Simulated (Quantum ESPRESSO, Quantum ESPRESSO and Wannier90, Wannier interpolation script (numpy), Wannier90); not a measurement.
# Spin Hall response of Ti

Aim: the intrinsic spin Hall conductivity of Ti and its change with filling.

Method: PBE, plane waves, spinors with spin–orbit coupling; Wannier interpolation, in Quantum ESPRESSO and Wannier90.

This is a report of a sequence of runs, with most program output left out.

**1. The structure**

It takes space group P6_3/mmc (No. 194, hexagonal). The conventional cell has a = 2.950 Å, b = 2.950 Å, c = 4.680 Å, α = 90.00°, β = 90.00°, γ = 120.00°. Nearest to Ti lie 12 Ti at 2.89 to 2.95 Å.

The cell is taken from the Crystallography Open Database. 

**2. Self-consistent run**

Without spin–orbit coupling the spin Hall conductivity of a non-magnetic crystal vanishes, so the run uses two-component states. It also sets the energy scale for the windows of the Wannier step.

File scf.in:

```
&control
  calculation = 'scf', prefix = 'w', outdir = './tmp', pseudo_dir = './pseudo'
/
&system
  ibrav = 0, nat = 2, ntyp = 1
  ecutwfc = 71
  occupations = 'smearing', smearing = 'fd', degauss = 0.003675
  nbnd = 55
  noncolin = .true., lspinorb = .true.
/
&electrons
  conv_thr = 1e-09, mixing_beta = 0.4, mixing_mode = 'plain', electron_maxstep = 100
/
CELL_PARAMETERS angstrom
 2.95000000 0.00000000 0.00000000
 -1.47500000 2.55477494 0.00000000
 0.00000000 0.00000000 4.68000000
ATOMIC_SPECIES
 Ti 1.0 Ti.upf
ATOMIC_POSITIONS crystal
 Ti 0.33333333 0.66666667 0.25000000
 Ti 0.66666667 0.33333333 0.75000000
K_POINTS automatic
 8 8 5 0 0 0
```

Started as:

```sh
$ OMP_NUM_THREADS=1 mpirun -n 4 pw.x -nk 4 -in scf.in > scf.out
```

The job ended after 21 s (4 MPI ranks of Intel Xeon Platinum 8488C (Sapphire Rapids), shared host; 82 s of CPU time).

Read from the output:

```yaml
fermi_energy: 13.18 eV
```

The run, held to time reversal, converged; its Fermi energy lies at 13.18 eV on this program's zero.

**3. Reference path**

A path that lies mostly off the mesh serves as the test of the interpolation.

File bands.in:

```
&control
  calculation = 'bands', prefix = 'w', outdir = './tmp', pseudo_dir = './pseudo', verbosity = 'low'
/
&system
  ibrav = 0, nat = 2, ntyp = 1
  ecutwfc = 71
  occupations = 'smearing', smearing = 'fd', degauss = 0.003675
  nbnd = 55
  noncolin = .true., lspinorb = .true.
/
&electrons
  conv_thr = 1e-09, mixing_beta = 0.4, mixing_mode = 'plain', electron_maxstep = 100, diago_full_acc = .true.
/
CELL_PARAMETERS angstrom
 2.95000000 0.00000000 0.00000000
 -1.47500000 2.55477494 0.00000000
 0.00000000 0.00000000 4.68000000
ATOMIC_SPECIES
 Ti 1.0 Ti.upf
ATOMIC_POSITIONS crystal
 Ti 0.33333333 0.66666667 0.25000000
 Ti 0.66666667 0.33333333 0.75000000
K_POINTS crystal_b
6
 0.00000000 0.00000000 0.00000000 10
 0.50000000 0.00000000 0.00000000 10
 0.33333333 0.33333333 0.00000000 10
 0.00000000 0.00000000 0.00000000 10
 0.00000000 0.00000000 0.50000000 10
 0.50000000 0.00000000 0.50000000 10
```

Started as:

```sh
$ OMP_NUM_THREADS=1 mpirun -n 4 pw.x -nk 4 -in bands.in > bands.out
```

The job ended after 28 s (4 MPI ranks; 1.8 min of CPU time).

**4. States on the Wannier mesh**

This interface needs every point of a uniform mesh, without symmetry, and many empty states for the outer window.

File nscf.in:

```
&control
  calculation = 'nscf', prefix = 'w', outdir = './tmp', pseudo_dir = './pseudo', verbosity = 'low'
/
&system
  ibrav = 0, nat = 2, ntyp = 1
  ecutwfc = 71
  occupations = 'smearing', smearing = 'fd', degauss = 0.003675
  nbnd = 90
  noncolin = .true., lspinorb = .true.
  nosym = .true., noinv = .true.
/
&electrons
  conv_thr = 1e-09, mixing_beta = 0.4, mixing_mode = 'plain', electron_maxstep = 100, diago_full_acc = .true.
/
CELL_PARAMETERS angstrom
 2.95000000 0.00000000 0.00000000
 -1.47500000 2.55477494 0.00000000
 0.00000000 0.00000000 4.68000000
ATOMIC_SPECIES
 Ti 1.0 Ti.upf
ATOMIC_POSITIONS crystal
 Ti 0.33333333 0.66666667 0.25000000
 Ti 0.66666667 0.33333333 0.75000000
K_POINTS crystal
75
 0.0000000000 0.0000000000 0.0000000000 0.01333333
 0.0000000000 0.0000000000 0.3333333333 0.01333333
 0.0000000000 0.0000000000 0.6666666667 0.01333333
 ... (the rest of the uniform mesh)
```

Started as:

```sh
$ OMP_NUM_THREADS=1 mpirun -n 4 pw.x -nk 4 -in nscf.in > nscf.out
```

Run time: 73 s. Hardware: 4 MPI ranks; 4.8 min of CPU time.

**5. Overlaps, projections and spin matrices**

Overlaps between neighbouring points give spreads and the position operator; the spin matrices serve the spin current.

File pw2wan.in:

```
&inputpp
  outdir = './tmp', prefix = 'w', seedname = 'w'
  write_mmn = .true., write_amn = .true., write_spn = .true., spn_formatted = .true.
/
```

Started as:

```sh
$ OMP_NUM_THREADS=1 mpirun -n 4 pw2wannier90.x -in pw2wan.in > pw2wannier90.out
```

It took 23 s on 4 MPI ranks.

**6. Wannier90**

The subspace is chosen for smoothness across the zone with the frozen states kept; with no localisation steps the functions are the projections of the trial orbitals on that subspace.

File w.win:

```
num_wann = 36
num_bands = 74
exclude_bands = 1-16
dis_win_max = 50.72
dis_froz_max = 16.18
dis_num_iter = 100
dis_conv_tol = 1e-7
dis_mix_ratio = 0.8
num_iter = 0
conv_tol = 1e-6
conv_window = 4
num_print_cycles = 50
guiding_centres = true
spinors = true
spn_formatted = true
write_u_matrices = true
begin projections
f=0.333333,0.666667,0.250000:s;p;d
f=0.666667,0.333333,0.750000:s;p;d
end projections
begin unit_cell_cart
ang
 2.95000000 0.00000000 0.00000000
 -1.47500000 2.55477494 0.00000000
 0.00000000 0.00000000 4.68000000
end unit_cell_cart
begin atoms_frac
Ti 0.33333333 0.66666667 0.25000000
Ti 0.66666667 0.33333333 0.75000000
end atoms_frac
mp_grid = 5 5 3
begin kpoints
 0.0000000000 0.0000000000 0.0000000000
 0.0000000000 0.0000000000 0.3333333333
 0.0000000000 0.0000000000 0.6666666667
 ... (the rest of the uniform mesh)
end kpoints
```

Started as:

```sh
$ OMP_NUM_THREADS=1 mpirun -n 4 wannier90.x w > wannier90.out
```

This step gave:

```
gauge-invariant spread : 29.65 Å²
diagonal spread        : 0.01922 Å²
off-diagonal spread    : 21.34 Å²
total spread           : 51.01 Å²
```

**7. Check of the interpolation**

Before any sum the model is held against the path.

File w.win:

```
(the same file with)
geninterp = true
```

Started as:

```sh
$ OMP_NUM_THREADS=1 postw90.x w > geninterp.out
```

Wannier model against the run's bands. The electronic bands at the labelled points (eV, zero at the Fermi level; # counts the bands kept):

| point | #5 | #6 | #7 | #8 | #9 | #10 | #11 | #12 |
| --- | --- | --- | --- | --- | --- | --- | --- | --- |
| Γ | 0.69 | 0.69 | 0.75 | 0.75 | 0.79 | 0.79 | 0.86 | 0.86 |
| halfway | -0.93 | -0.93 | -0.42 | -0.42 | 0.69 | 0.69 | 0.96 | 0.96 |
| M | -1.82 | -1.82 | -0.70 | -0.70 | 0.48 | 0.48 | 0.59 | 0.59 |
| halfway | -1.73 | -1.73 | -0.93 | -0.93 | 0.29 | 0.29 | 0.48 | 0.48 |
| K | -1.38 | -1.38 | -1.33 | -1.33 | 0.21 | 0.21 | 0.23 | 0.23 |
| halfway | -1.11 | -1.11 | -0.76 | -0.76 | 0.53 | 0.53 | 0.71 | 0.71 |
| Γ | 0.69 | 0.69 | 0.75 | 0.75 | 0.79 | 0.79 | 0.86 | 0.86 |
| halfway | 0.20 | 0.20 | 0.60 | 0.60 | 0.61 | 0.61 | 0.64 | 0.64 |
| A | 0.03 | 0.03 | 0.03 | 0.03 | 0.66 | 0.66 | 0.66 | 0.66 |
| halfway | -0.53 | -0.53 | -0.53 | -0.53 | 0.40 | 0.40 | 0.40 | 0.40 |
| L | -0.80 | -0.80 | -0.80 | -0.80 | 1.30 | 1.30 | 1.30 | 1.30 |

The same for DFT:

| point | #5 | #6 | #7 | #8 | #9 | #10 | #11 | #12 |
| --- | --- | --- | --- | --- | --- | --- | --- | --- |
| Γ | 0.69 | 0.69 | 0.75 | 0.75 | 0.79 | 0.79 | 0.86 | 0.86 |
| M | -1.82 | -1.82 | -0.65 | -0.65 | 0.48 | 0.48 | 0.60 | 0.60 |
| K | -1.37 | -1.37 | -1.29 | -1.29 | 0.21 | 0.21 | 0.22 | 0.22 |
| Γ | 0.69 | 0.69 | 0.75 | 0.75 | 0.79 | 0.79 | 0.86 | 0.86 |
| A | 0.07 | 0.07 | 0.07 | 0.07 | 0.67 | 0.67 | 0.67 | 0.67 |
| L | -0.81 | -0.81 | -0.81 | -0.81 | 1.27 | 1.27 | 1.27 | 1.27 |

Read from the output:

- miss along the path near the Fermi energy, r.m.s.: 0.0165 eV
- miss along the path near the Fermi energy, largest: 0.1201 eV

**8. Interpolation on dense meshes**

The spin Berry curvature peaks sharply where spin–orbit coupling splits states near the Fermi energy, so the sum is repeated on finer meshes, and a temperature smooths the occupation step.

A script takes Wannier90's subspace and gauge as they are, with no iterations of its own, and reads the exact spin matrices. Pairs of states closer than 0.02 eV are damped in the spin and orbital sums (the key broadening serves the optics alone). Meshes are rounded to multiples of the Wannier mesh, and the results are averaged over the point group, which imposes its zeros and equalities. 

File berry.in:

```
seed = w
model = wannier90
reduce_mesh = true
fermi_energy = 13.17951
temperature = 300
threads = 4
electrons = 8
meshes = 30 30 18  65 65 39  95 95 57
outer_window = 6.82 50.72
frozen_window = 6.82 16.18
broadening = 0.05
```

Started as:

```sh
$ python berry.py berry.in
```

It took 56 s on 4 threads; peak memory 0.45 GiB; 3.5 min of CPU time.

The model follows the run's bands within 1.5 eV of the Fermi energy to 16 meV r.m.s. and 120 meV at worst, inside the 50 and 400 meV that were set as limits.

On the meshes from coarse to fine the spin Hall component z:xy at 300 K reads -32, -32 and -32 (hbar/e) S/cm. The last step changes it by under 1 %, so at the Fermi energy the sum has settled for this model.

T = 300 K, mesh [95, 95, 57]. The spin Hall conductivity by shift of the Fermi energy, zero at the neutral filling; values in (hbar/e) S/cm:

| shift of the Fermi energy (eV) | z:xy | x:yz | y:zx |
| --- | --- | --- | --- |
| -1.50 | 116 | 57.1 | 57 |
| -1.40 | 166 | 73.8 | 73.4 |
| -1.35 | 165 | 79.7 | 79 |
| -1.25 | 108 | 45.3 | 45.1 |
| -1.20 | 103 | 41.5 | 41.8 |
| -1.10 | 45.1 | 91.4 | 91.4 |
| -1.00 | -8.2 | 51 | 50.8 |
| -0.95 | -13.9 | 26.1 | 25.8 |
| -0.85 | -3 | 11 | 10.1 |
| -0.75 | 10.2 | 4.6 | 3.6 |
| -0.70 | 14.8 | 2 | 1 |
| -0.60 | 17.7 | -2.2 | -2.8 |
| -0.55 | 7.1 | -3.6 | -3.9 |
| -0.45 | -6 | -2.5 | -2.5 |
| -0.35 | -12.1 | -4.6 | -4.7 |
| -0.30 | -24.7 | -8.6 | -8.8 |
| -0.20 | -103 | -10.4 | -10.8 |
| -0.10 | -93.1 | -14.6 | -13.7 |
| -0.05 | -71.1 | -16.9 | -14.8 |
| 0.00 | -31.9 | -19.7 | -15.3 |
| 0.05 | 27.9 | -23.7 | -15.7 |
| 0.10 | 103 | -29.7 | -18.5 |
| 0.20 | 121 | -39.6 | -30.5 |
| 0.30 | 17.7 | -52.7 | -49.9 |
| 0.35 | -5 | -66.5 | -65 |
| 0.45 | -48.2 | -105 | -107 |
| 0.55 | -189 | -130 | -136 |
| 0.60 | -329 | -188 | -199 |
| 0.70 | -429 | -416 | -429 |
| 0.75 | -307 | -393 | -406 |
| 0.85 | -33.2 | -405 | -409 |
| 0.95 | -88.1 | -202 | -226 |
| 1.00 | -41.2 | -118 | -146 |
| 1.10 | -120 | -95.5 | -123 |
| 1.20 | -199 | -150 | -169 |
| 1.25 | -196 | -209 | -218 |
| 1.35 | -104 | -264 | -259 |
| 1.40 | -73 | -272 | -270 |
| 1.50 | -58.2 | -145 | -178 |

**9. Spin Hall conductivity by postw90**

postw90 gives one component by its own formula, as a check of size and sign.

File w.win:

```
(the same file with)
berry = true
berry_task = shc
shc_method = qiao
berry_kmesh = 20 20 12
shc_alpha = 1
shc_beta = 2
shc_gamma = 3
kubo_adpt_smr = false
kubo_smr_fixed_en_width = 0.1
fermi_energy_min = 12.1795
fermi_energy_max = 14.1795
fermi_energy_step = 0.1
```

Started as:

```sh
$ OMP_NUM_THREADS=1 mpirun -n 4 postw90.x w > shc.out
```

T = 0 K, mesh [20, 20, 12]. The spin Hall conductivity, z:xy by shift of the Fermi energy, zero at the Fermi energy typed for the model:

| shift of the Fermi energy (eV) | spin Hall conductivity, z:xy ((hbar/e) S/cm) |
| --- | --- |
| -1.000 | 33.6 |
| -0.900 | 18.4 |
| -0.800 | 8.3 |
| -0.700 | 3.1 |
| -0.600 | 17.4 |
| -0.500 | 0.8 |
| -0.400 | -1.9 |
| -0.300 | -5.8 |
| -0.200 | -19.3 |
| -0.100 | -42.6 |
| 0.000 | -17.3 |
| 0.100 | 22.6 |
| 0.200 | 56.2 |
| 0.300 | 7.7 |
| 0.400 | -23 |
| 0.500 | -67.4 |
| 0.600 | -208 |
| 0.700 | -347 |
| 0.800 | -75.8 |
| 0.900 | -89.6 |
| 1.000 | -126 |

The scan is centred on the Fermi energy typed for the model. At zero temperature and on this coarse mesh it is a rough check: at zero shift it gives -17.3, and the dense sum at 300 K gave -31.9 for this component. The two also damp close pairs of states differently (0.1 and 0.02 eV), which matters where spin–orbit splittings are that small.

**10. A check by hand**

The volume an atom is 17.64 Å³, and its cube root, d = 2.60 Å, serves as a length scale. One conductance quantum over that length gives (e²/h)/d = 3.874×10⁻⁵ S / 2.60×10⁻⁸ cm = 1490 S/cm. The computed -32 (ħ/e) × S/cm is -0.02 of that. For a sample with a resistivity of 50 μΩ cm (σ = 2×10⁴ S/cm, a value assumed for the example) the spin Hall angle, θ = (2e/ħ) σ_s/σ, would be 2 × -32/20000 = -0.32 %; authors who leave out the factor 2 quote half of that.

**11. Results**

| Property | Result |
| --- | --- |
| spin Hall conductivity z:xy (spin:current,field) at 300 K | -32 (hbar/e) S/cm |
| Wannier functions | 36, miss along the path 16 meV r.m.s. near the Fermi energy |

The spin Hall conductivity z:xy is -32 (hbar/e) S/cm, a small value. Within ±1.0 eV this spin Hall component is largest in size, about -429, with the Fermi energy shifted by 0.70 eV, and it changes sign in that range; away from zero shift the mesh wasn't checked. Only the intrinsic part is computed; wherever there are carriers, scattering adds side-jump and skew parts of either sign.

[Logs and program files are shortened in this print: banners, set-up blocks, solver, clock and traceback lines can be left out without a mark of their own.]

[Logs are printed without paths, hosts, clocks, repeated set-up lines and the standing remarks that a program may print on its own settings, such as how far it seeks lower states.]

[Hosts, paths, dates, database ids (printed as entryN), source tags and the programs' standing remarks are cut or masked in the printed files.]

[Where a cell is said to come from a database of computed structures, the database is the Materials Project.]

[Lattice constants of own cells that a recipe calls measured were typed without a cited source.]

[This study's Quantum ESPRESSO runs used version 7.5.]
